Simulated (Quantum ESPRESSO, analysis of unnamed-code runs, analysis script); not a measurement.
Computed results, one entry a study.

**V_F in ScF3 (R32): levels and formation energies (Quantum ESPRESSO)**

The cell holds 47 atoms: 12 Sc and 35 F. Cell: a = 8.978 Å, b = 8.978 Å, c = 11.352 Å, α = 71.6°, β = 71.6°, γ = 66.4°. It derives from ScF3 (space group R32). Nearest the centre at fractional (0.500, 0.667, 0.333): Sc5 at 1.95 Å, Sc6 at 1.95 Å, F22 at 2.75 Å, F23 at 2.76 Å, F19 at 2.76 Å, F20 at 2.76 Å, F14 at 2.77 Å, F38 at 2.77 Å.

```
method                                                                                                     : Quantum ESPRESSO plane-wave DFT, PBEsol, GBRV 1.5 PBEsol potentials; relaxation of all atoms of a defect supercell (and 2 further levels or steps)
program                                                                                                    : Quantum ESPRESSO 7.5 and analysis script
settings of one run                                                                                        : k points one point (1/4, 1/4, 1/4), cutoff 544.228 eV, 193 bands, potential files F: f_pbesol_v1.4.uspp.F.UPF, Sc: sc_pbesol_v1.uspp.F.UPF, valence F: 7.0, Sc: 11.0 e, potential kinds F: us, Sc: us, pp set GBRV 1.5 PBEsol, ecut scale 0.9, cell from relaxed with Quantum ESPRESSO at this level in an earlier run
cost                                                                                                       : 3 runs, 26 min in all on 4 MPI ranks of Arm Neoverse V1, shared host (the runs of this entry)
notes                                                                                                      : The program’s warnings: SCF correction compared to forces is large and the system is metallic, specify occupations. Runs at charge −1 gave no result, so steps to that charge are missing. Limits: one k-point off the zone centre stands for the whole zone; periodic copies of the defect are only 9.0 Å apart; PBEsol makes the gap too small and tends to spread out bound carriers.
gap of the host                                                                                            : 6.28 eV
level (plus 1/0)                                                                                           : 5.68 eV above the valence top
formation energy at charge plus 1, Fermi level at the valence top, the exchanged atoms from their elements : 0.89 eV
formation energy at charge 0, Fermi level at the valence top, the exchanged atoms from their elements      : 6.57 eV
```

With Quantum ESPRESSO, V_F has (+1/0) at 5.68 eV above the valence top, in a gap of 6.28 eV (charges 0 to +1 were run). The largest correction, 0.234 eV at charge +1, is 0.273 eV from the point charge and -0.038 eV from the shift.

[Logs are printed without paths, hosts, clocks, repeated set-up lines and the standing remarks that a program may print on its own settings, such as how far it seeks lower states.]

[Hosts, paths, dates, database ids (printed as entryN), source tags and the programs' standing remarks are cut or masked in the printed files.]
